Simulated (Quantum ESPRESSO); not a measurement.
# Grüneisen parameters and expansion of KCl (Fm-3m)

Which modes of KCl drive its thermal expansion?

Experimental results on record:
- volume expansion coefficient 111.3 1e-6/K and heat capacity C_P per formula unit 51.7 J/mol/K near room temperature (given in “High-Throughput Prediction of Finite-Temperature Properties using the Quasi-Harmonic Approximation”, 2016, arXiv:1603.06924)
- volume expansion coefficient 114.9 1e-6/K near room temperature (given in “Descriptors for thermal expansion in solids”, 2017, arXiv:1701.03966)

Main program and level: Quantum ESPRESSO 7.5; DFT LDA, scalar-relativistic, plane waves, GBRV ultrasoft pseudopotentials.

### Step 1. Set-up

The structure is cubic, space group Fm-3m (No. 225). Conventional cell: a = 6.293 Å, b = 6.293 Å, c = 6.293 Å, α = 90.00°, β = 90.00°, γ = 90.00°. Nearest to K lie 6 Cl at 3.15 Å. Nearest to Cl lie 6 K at 3.15 Å. Farther neighbours and most contacts between anions are not listed.

### Step 2. A first coarse run

A cheap single point shows whether the cell is a metal or an insulator and how far it is from rest; that sets the k-mesh and the occupations of what follows.

Contents of probe.in:

```
&CONTROL
  calculation = 'scf'
  prefix      = 'x'
  outdir      = './tmp'
  pseudo_dir  = './pseudo'
  tprnfor     = .true.
  tstress     = .true.
  verbosity   = 'high'
/
&SYSTEM
  ibrav       = 0
  nat         = 2
  ntyp        = 2
  ecutwfc     = 30.0
  ecutrho     = 180.0
  occupations = 'smearing'
  smearing    = 'gaussian'
  degauss     = 0.01
/
&ELECTRONS
  conv_thr         = 1.0d-07
  mixing_beta      = 0.7
  electron_maxstep = 100
/
ATOMIC_SPECIES
 K      39.0983  K.upf
 Cl     35.4500  Cl.upf
CELL_PARAMETERS angstrom
     0.000000000    3.146470000    3.146470000
     3.146470000    0.000000000    3.146470000
     3.146470000    3.146470000    0.000000000
ATOMIC_POSITIONS crystal
 K      0.000000000   0.000000000   0.000000000
 Cl     0.500000000   0.500000000   0.500000000
K_POINTS automatic
 6 6 6 0 0 0
```

Started as:

```bash
OMP_NUM_THREADS=1 mpirun -n 8 pw.x -nk 8 -in probe.in > probe.out
```

What it wrote:

```text
Program PWSCF v.7.5

     This program is part of the open-source Quantum ESPRESSO suite
     for quantum simulation of materials; please cite
         "P. Giannozzi et al., J. Phys.:Condens. Matter 21 395502 (2009);
         "P. Giannozzi et al., J. Phys.:Condens. Matter 29 465901 (2017);
         "P. Giannozzi et al., J. Chem. Phys. 152 154105 (2020);
     in publications or presentations arising from this work. More details at

     Message from routine setup:
     using ibrav=0 with symmetry is DISCOURAGED, use correct ibrav instead

     G-vector sticks info
     --------------------
     sticks:   dense  smooth     PW     G-vecs:    dense   smooth      PW
     Sum         871     583    187                17153     9377    1639

     Using Slab Decomposition

     bravais-lattice index     =            0
     lattice parameter (alat)  =       8.4089  a.u.
     unit-cell volume          =     420.4336 (a.u.)^3
     number of atoms/cell      =            2
     number of atomic types    =            2
     number of electrons       =        16.00
     number of Kohn-Sham states=           12
     kinetic-energy cutoff     =      30.0000  Ry
     charge density cutoff     =     180.0000  Ry
     scf convergence threshold =      1.0E-07
     mixing beta               =       0.7000
     number of iterations used =            8  plain     mixing
     Exchange-correlation=  SLA  PZ   NOGX NOGC
                           (   1   1   0   0   0   0   0)

     celldm(1)=   8.408867  celldm(2)=   0.000000  celldm(3)=   0.000000
     celldm(4)=   0.000000  celldm(5)=   0.000000  celldm(6)=   0.000000

     crystal axes: (cart. coord. in units of alat)
               a(1) = (   0.000000   0.707107   0.707107 )
               a(2) = (   0.707107   0.000000   0.707107 )
               a(3) = (   0.707107   0.707107   0.000000 )

     reciprocal axes: (cart. coord. in units 2 pi/alat)
               b(1) = ( -0.707107  0.707107  0.707107 )
               b(2) = (  0.707107 -0.707107  0.707107 )
               b(3) = (  0.707107  0.707107 -0.707107 )

     PseudoPot. # 1 for K  read from file:
     ./pseudo/K.upf
     Pseudo is Ultrasoft + core correction, Zval =  9.0
     Using radial grid of  841 points,  6 beta functions with:
                l(1) =   0
                l(2) =   0
                l(3) =   1
                l(4) =   1
                l(5) =   2
                l(6) =   2
     Q(r) pseudized with  6 coefficients,  rinner =    1.500   1.500   1.500
                                                       1.500   1.500

     PseudoPot. # 2 for Cl read from file:
     ./pseudo/Cl.upf
     Pseudo is Ultrasoft + core correction, Zval =  7.0
     Using radial grid of  909 points,  6 beta functions with:
                l(1) =   0
                l(2) =   0
                l(3) =   1
                l(4) =   1
                l(5) =   2
                l(6) =   2
     Q(r) pseudized with  8 coefficients,  rinner =    1.300   1.300   1.300
                                                       1.300   1.300

     atomic species   valence    mass     pseudopotential
     K                 9.00    39.09830     K ( 1.00)
     Cl                7.00    35.45000     Cl( 1.00)

     48 Sym. Ops., with inversion, found

                                    s                        frac. trans.

      isym =  1     identity

 cryst.   s( 1) = (     1          0          0      )
                  (     0          1          0      )
                  (     0          0          1      )

 cart.    s( 1) = (  1.0000000 -0.0000000  0.0000000 )
                  ( -0.0000000  1.0000000  0.0000000 )
                  ( -0.0000000  0.0000000  1.0000000 )

      isym =  2     180 deg rotation - cart. axis [0,0,1]

 cryst.   s( 2) = (     0          1         -1      )
                  (     1          0         -1      )
                  (     0          0         -1      )

 cart.    s( 2) = ( -1.0000000  0.0000000  0.0000000 )
                  (  0.0000000 -1.0000000  0.0000000 )
                  (  0.0000000 -0.0000000  1.0000000 )

      isym =  3     180 deg rotation - cart. axis [0,1,0]

 cryst.   s( 3) = (     0         -1          1      )
                  (     0         -1          0      )
                  (     1         -1          0      )

 cart.    s( 3) = ( -1.0000000 -0.0000000 -0.0000000 )
                  (  0.0000000  1.0000000 -0.0000000 )
                  (  0.0000000  0.0000000 -1.0000000 )

      isym =  4     180 deg rotation - cart. axis [1,0,0]

 cryst.   s( 4) = (    -1          0          0      )
                  (    -1          0          1      )
                  (    -1          1          0      )

 cart.    s( 4) = (  1.0000000  0.0000000 -0.0000000 )
                  ( -0.0000000 -1.0000000 -0.0000000 )
                  ( -0.0000000 -0.0000000 -1.0000000 )

      isym =  5     180 deg rotation - cart. axis [1,1,0]

 cryst.   s( 5) = (    -1          0          1      )
[...]
cart.    s( 5) = ( -0.0000000  1.0000000 -0.0000000 )
[...]
isym =  6     180 deg rotation - cart. axis [1,-1,0]

 cryst.   s( 6) = (     0         -1          0      )
[...]
cart.    s( 6) = (  0.0000000 -1.0000000 -0.0000000 )
[...]
isym =  7      90 deg rotation - cart. axis [0,0,-1]

 cryst.   s( 7) = (     0          1          0      )
[...]
cart.    s( 7) = (  0.0000000  1.0000000  0.0000000 )
[...]
isym =  8      90 deg rotation - cart. axis [0,0,1]

 cryst.   s( 8) = (     1          0         -1      )
[...]
cart.    s( 8) = ( -0.0000000 -1.0000000  0.0000000 )
[...]
isym =  9     180 deg rotation - cart. axis [1,0,1]

 cryst.   s( 9) = (    -1          1          0      )
[...]
cart.    s( 9) = (  0.0000000  0.0000000  1.0000000 )
[...]
isym = 10     180 deg rotation - cart. axis [-1,0,1]

 cryst.   s(10) = (     0          0         -1      )
[...]
cart.    s(10) = ( -0.0000000  0.0000000 -1.0000000 )
[...]
isym = 11      90 deg rotation - cart. axis [0,1,0]

 cryst.   s(11) = (     0          0          1      )
[...]
cart.    s(11) = ( -0.0000000 -0.0000000  1.0000000 )
[...]
isym = 12      90 deg rotation - cart. axis [0,-1,0]

 cryst.   s(12) = (     1         -1          0      )
[...]
1.0000   1.0000   1.0000   1.0000   1.0000   1.0000   1.0000   1.0000
     0.0000   0.0000   0.0000   0.0000

          k = 0.2357 0.0000-0.0000 (  1171 PWs)   bands (ev):

   -26.2808 -11.4594  -9.9081  -9.9081  -9.8157   0.1860   0.5578   0.5578
     6.1663   8.0231   9.4187   9.4195

     occupation numbers
     1.0000   1.0000   1.0000   1.0000   1.0000   1.0000   1.0000   1.0000
     0.0000   0.0000   0.0000   0.0000

          k = 0.3536 0.1179-0.1179 (  1164 PWs)   bands (ev):

   -26.2760 -11.4979  -9.9175  -9.9152  -9.7718  -0.1270   0.3897   0.4410
     7.1675   7.8548  10.1472  10.3078

     occupation numbers
     1.0000   1.0000   1.0000   1.0000   1.0000   1.0000   1.0000   1.0000
     0.0000   0.0000   0.0000   0.0000

          k =-0.2357-0.4714 0.4714 (  1165 PWs)   bands (ev):

   -26.2721 -11.5380  -9.9314  -9.9151  -9.7215  -0.3334   0.2328   0.3132
     7.8941   8.6106  10.6216  10.8687

     occupation numbers
     1.0000   1.0000   1.0000   1.0000   1.0000   1.0000   1.0000   1.0000
     0.0000   0.0000   0.0000   0.0000

          k =-0.1179-0.3536 0.3536 (  1166 PWs)   bands (ev):

   -26.2731 -11.5424  -9.9425  -9.9027  -9.7076  -0.3109   0.2864   0.2964
     7.8361   8.5601  10.2882  10.4217

     occupation numbers
     1.0000   1.0000   1.0000   1.0000   1.0000   1.0000   1.0000   1.0000
     0.0000   0.0000   0.0000   0.0000

          k = 0.0000-0.2357 0.2357 (  1175 PWs)   bands (ev):

[...]
occupation numbers
[...]
k = 0.4714 0.0000-0.0000 (  1174 PWs)   bands (ev):

[...]
occupation numbers
[...]
k =-0.1179-0.5893 0.5893 (  1169 PWs)   bands (ev):

[...]
occupation numbers
[...]
k =-0.0000-0.4714 0.4714 (  1141 PWs)   bands (ev):

[...]
occupation numbers
[...]
k =-0.7071 0.0000 0.0000 (  1162 PWs)   bands (ev):

   -26.2696 -11.3073 -10.0471  -9.9532  -9.9532  -0.0631   0.3976   0.3976
     6.7983   8.5871  10.2779  10.6375

     occupation numbers
     1.0000   1.0000   1.0000   1.0000   1.0000   1.0000   1.0000   1.0000
     0.0000   0.0000   0.0000   0.0000

          k =-0.2357-0.4714 0.7071 (  1173 PWs)   bands (ev):

   -26.2723 -11.4745  -9.9606  -9.9312  -9.7836  -0.1759   0.2968   0.3115
     7.7985   8.0678  10.2358  11.0098

     occupation numbers
     1.0000   1.0000   1.0000   1.0000   1.0000   1.0000   1.0000   1.0000
     0.0000   0.0000   0.0000   0.0000

          k =-0.1179-0.3536 0.5893 (  1164 PWs)   bands (ev):

   -26.2704 -11.4606  -9.9764  -9.9563  -9.7762  -0.1304   0.1663   0.2557
     8.2175   8.4746  10.0131  10.3579

     occupation numbers
     1.0000   1.0000   1.0000   1.0000   1.0000   1.0000   1.0000   1.0000
     0.0000   0.0000   0.0000   0.0000

          k =-0.7071 0.2357 0.0000 (  1166 PWs)   bands (ev):

   -26.2695 -11.3829 -10.0233  -9.9778  -9.8382   0.0260   0.1810   0.2519
     7.5316   9.1966   9.3348  10.5183

     occupation numbers
     1.0000   1.0000   1.0000   1.0000   1.0000   1.0000   1.0000   1.0000
     0.0000   0.0000   0.0000   0.0000

     the Fermi energy is     2.3664 ev

!    total energy              =     -90.52048606 Ry
     estimated scf accuracy    <          1.3E-09 Ry
     smearing contrib. (-TS)   =      -0.00000000 Ry
     internal energy E=F+TS    =     -90.52048606 Ry

     The total energy is F=E-TS. E is the sum of the following terms:
     one-electron contribution =     -30.33333511 Ry
     hartree contribution      =      19.80793112 Ry
     xc contribution           =     -18.32820199 Ry
     ewald contribution        =     -61.66688008 Ry

     convergence has been achieved in   7 iterations

     negative rho (up, down):  1.430E-02 0.000E+00

     Forces acting on atoms (cartesian axes, Ry/au):

     atom    1 type  1   force =     0.00000000    0.00000000   -0.00000000
     atom    2 type  2   force =     0.00000000    0.00000000   -0.00000000
     The non-local contrib.  to forces
     atom    1 type  1   force =    -0.00000000   -0.00000000   -0.00000000
     atom    2 type  2   force =     0.00000000    0.00000000    0.00000000
     The ionic contribution  to forces
     atom    1 type  1   force =     0.00000000    0.00000000    0.00000000
     atom    2 type  2   force =     0.00000000   -0.00000000    0.00000000
     The local contribution  to forces
     atom    1 type  1   force =     0.00000000    0.00000000    0.00000000
     atom    2 type  2   force =    -0.00000000   -0.00000000   -0.00000000
     The core correction contribution to forces
     atom    1 type  1   force =     0.00000000    0.00000000   -0.00000000
     atom    2 type  2   force =    -0.00000000    0.00000000   -0.00000000
     The Hubbard contrib.    to forces
     atom    1 type  1   force =     0.00000000    0.00000000    0.00000000
     atom    2 type  2   force =     0.00000000    0.00000000    0.00000000
     The SCF correction term to forces
     atom    1 type  1   force =    -0.00000000   -0.00000000    0.00000000
     atom    2 type  2   force =    -0.00000000   -0.00000000   -0.00000000

     Total force =     0.000000     Total SCF correction =     0.000000

     Computing stress (Cartesian axis) and pressure

     negative rho (up, down):  1.430E-02 0.000E+00
          total   stress  (Ry/bohr**3)                   (kbar)     P=      -41.06
  -0.00027910  -0.00000000  -0.00000000          -41.06       -0.00       -0.00
  -0.00000000  -0.00027910  -0.00000000           -0.00      -41.06       -0.00
  -0.00000000  -0.00000000  -0.00027910           -0.00       -0.00      -41.06

     kinetic stress (kbar)   6858.65     -0.00     -0.00
                               -0.00   6858.65     -0.00
                               -0.00     -0.00   6858.65

     local   stress (kbar)  -5062.30     -0.00     -0.00
                               -0.00  -5062.30     -0.00
                               -0.00     -0.00  -5062.30

     nonloc. stress (kbar)   4808.08     -0.00      0.00
                               -0.00   4808.08     -0.00
                                0.00      0.00   4808.08

     hartree stress (kbar)   2310.19      0.00      0.00
                                0.00   2310.19      0.00
                                0.00      0.00   2310.19

     exc-cor stress (kbar)   -276.06      0.00      0.00
                                0.00   -276.06      0.00
                                0.00      0.00   -276.06

     corecor stress (kbar)  -1487.42     -0.00      0.00
                               -0.00  -1487.42      0.00
                                0.00      0.00  -1487.42

     ewald   stress (kbar)  -7192.19      0.00      0.00
                                0.00  -7192.19      0.00
                                0.00      0.00  -7192.19

     hubbard stress (kbar)      0.00      0.00      0.00
                                0.00      0.00      0.00
                                0.00      0.00      0.00

     DFT-D   stress (kbar)      0.00      0.00      0.00
[...]
XDM     stress (kbar)      0.00      0.00      0.00
[...]
dft-nl  stress (kbar)      0.00      0.00      0.00
                                0.00      0.00      0.00
                                0.00      0.00      0.00

     TS-vdW  stress (kbar)      0.00      0.00      0.00
                                0.00      0.00      0.00
                                0.00      0.00      0.00

     MDB     stress (kbar)      0.00      0.00      0.00
                                0.00      0.00      0.00
                                0.00      0.00      0.00

     3D-RISM stress (kbar)      0.00      0.00      0.00
                                0.00      0.00      0.00
                                0.00      0.00      0.00

     Writing all to output data dir ./tmp/x.save/ :
     XML data file, charge density, pseudopotentials, collected wavefunctions

   JOB DONE.
```

Wall time 1.6 s (8 MPI ranks of Arm Neoverse V2, shared host).

Numbers from this step:

* volume per atom: 31.15 Å³
* pressure: -4.106 GPa
* gap on the k-mesh: 4.739 eV

The start is under -4.1 GPa at this level and looks like an insulator or semiconductor on this mesh.

(Continued in part 2 of 8.)

[Logs are printed without paths, hosts, clocks, repeated set-up lines and the standing remarks that a program may print on its own settings, such as how far it seeks lower states.]

[Hosts, paths, dates, database ids (printed as entryN), source tags and the programs' standing remarks are cut or masked in the printed files.]

[A step with changed settings may run another functional than the one named; its input shows which.]

[Pressures of single members of a volume series are the stress at the run's cutoff; with an incomplete basis they can lie off −dE/dV of the same runs, and they are not shown converged.]
